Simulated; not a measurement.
## Pt3PbC, mode at Γ of 122.0i cm⁻¹, pattern of space group no. 99: energy from the parent against largest atomic shift, fitted and tested on a withheld row

System: Pt3PbC, mode at Γ of 122.0i cm⁻¹, pattern of space group no. 99, 3 Pt, 1 Pb and 1 C in the cell. Cell as run: a = 4.281, b = 4.281, c = 4.281 Å, angles 90.0, 90.0, 90.0°, 5 atoms. From the study “What Pt3PbC (Pm-3m) distorts into”.

Method: DFT PBEsol, scalar-relativistic, plane waves, PAW; PAW set soft_1. Settings shared by all rows: cutoff 420 eV, Methfessel-Paxton occupations, smearing width 0.2 eV. Each path keeps the symmetry of its pattern, so a lower phase may lie along a pattern not tried. Spin-orbit coupling is left out, which can matter for the heavy elements here. A phonon run warned that its eigensolver left some bands unconverged in a pass.

Results; the value marked ? is withheld:

| largest atomic shift (Å) | energy from the parent (meV/atom) |
| --- | --- |
| 0 | 0.00 |
| 0.04 | -0.28 |
| 0.08 | -1.08 |
| 0.14 | -2.76 |
| 0.22 | -3.81 |
| 0.32 | -0.04 |
| 0.45 | ? |

**Question.** Fit the rows given and predict the energy from the parent at largest atomic shift = 0.45 Å.

**Law.** Measured from the parent, where it is zero, the energy is expanded in even powers of the amplitude, as for a mode whose two signs are alike. In symbols, E = c2 u² + c4 u⁴ + c6 u⁶, with energy from the parent in meV/atom.

**Fit.** Least squares on 5 rows gives c2 = -189.37, c4 = 2678.49 and c6 = -8134.47.

| largest atomic shift (Å) | computed | fit | computed − fit |
| --- | --- | --- | --- |
| 0.04 | -0.28 | -0.296 | 0.016 |
| 0.08 | -1.08 | -1.104 | 0.024 |
| 0.14 | -2.76 | -2.744 | -0.016 |
| 0.22 | -3.81 | -3.813 | 0.003 |
| 0.32 | -0.04 | -0.040 | 0.000 |

The quadratic term is negative, so the parent is unstable along this mode; the fit's minimum lies at u = 0.21 Å, 3.84 meV/atom down.

**Prediction.** At largest atomic shift = 0.45 Å the law predicts 3.941 meV/atom. The computed value is 39.88 meV/atom, 35.939 above the prediction (912.0 % of it). The row lies beyond the fitted rows, so this is an extrapolation. The miss is 2400 times the rms residual of the fit, 0.015.

So the prediction fails: the law follows the fitted rows but not this one.

Wall times in the study that this comes from, which may hold more runs than are used here (PBEsol, Pt3PbC, 5 atoms, cutoff 420 eV), all on 4 threads of Arm Neoverse V2, shared host:

| run | k-mesh | q-mesh | runs | wall time |
| --- | --- | --- | --- | --- |
| SCF | 4×4×4 | – | 1 | 0.71 s |
| cell relaxation | 8×8×8 | – | 2 | 5.6 to 11 s each |
| DFPT phonons | 8×8×8 | – | 1 | 49 s |
| DFPT phonons | 8×8×8 | 4×4×4 | 3 | 20 to 21 min each |
| SCF | 8×8×8 | – | 9 | 1.6 to 7 s each |

[Hosts, paths, dates, database ids (printed as entryN), source tags and the programs' standing remarks are cut or masked in the printed files.]
